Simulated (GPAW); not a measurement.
Records of electronic-structure calculations.

## How the form of the self-energy moves the gap of PbO (P4/nmm)

The structure is tetragonal, space group P4/nmm (No. 129). Conventional cell: a = 3.960 Å, b = 3.960 Å, c = 5.070 Å, α = 90.00°, β = 90.00°, γ = 90.00°. Nearest to Pb lie 4 O at 2.32 Å. Nearest to O lie 4 Pb at 2.32 Å. Farther neighbours and most contacts between anions are not listed.

```
Pb O
1.0
     3.96000    0.00000    0.00000
     0.00000    3.96000    0.00000
     0.00000    0.00000    5.07000
Pb O
2 2
Direct
  0.00000 0.50000 0.23851
  0.50000 0.00000 0.76149
  0.00000 0.00000 0.00000
  0.50000 0.50000 0.00000
```

- method: DFT, PBE, plane waves, PAW (and 1 further level or step)
- program: GPAW 26.7.0
- settings of one run: cutoff 600 eV, GPAW PAW setups 1.2.1 data release, 4×4×4 k-mesh, nbands 262
- cost: 3 runs, 27 min in all on 4 MPI ranks of Arm Neoverse V1, shared host (the runs of this entry)
- notes: The database entry behind the starting cell differs from later determinations by our own check (c about 1 % long). The cell and positions come from the Crystallography Open Database and are kept as given unless a step says otherwise. Limits: no spin-orbit coupling. Bands and cutoff are finite, so the gap is not at the basis limit. The miss can reach some tenths of an eV and take either sign; the mesh is an error of its own. The 4×4×4 mesh is coarse for this cell, which bears on the long-range parts of exchange and screening.
- G0W0, Godby-Needs plasmon pole: 1.348 eV
- G0W0 with rALDA vertex: 1.397 eV
- known limits: not at the basis limit; no spin-orbit coupling; coarse k mesh

G0W0 with rALDA vertex: +0.049 eV against G0W0, Godby-Needs plasmon pole, at other bands or cutoff, so not like for like. With the rALDA kernel as a vertex the gap is 1.20 eV (in the polarisability), 1.65 eV (in the self-energy) and 1.54 eV (in both), against 1.35 eV without.

[Paths, hosts, dates, memory and timing lines, banners, echoed tables and standing remarks are left out of the program output.]

[Logs are printed without paths, hosts, clocks, repeated set-up lines and the standing remarks that a program may print on its own settings, such as how far it seeks lower states.]

[Runs of the session that timed out or met a known fault of the program may be left out.]

[Hosts, paths, dates, database ids (printed as entryN), source tags and the programs' standing remarks are cut or masked in the printed files.]
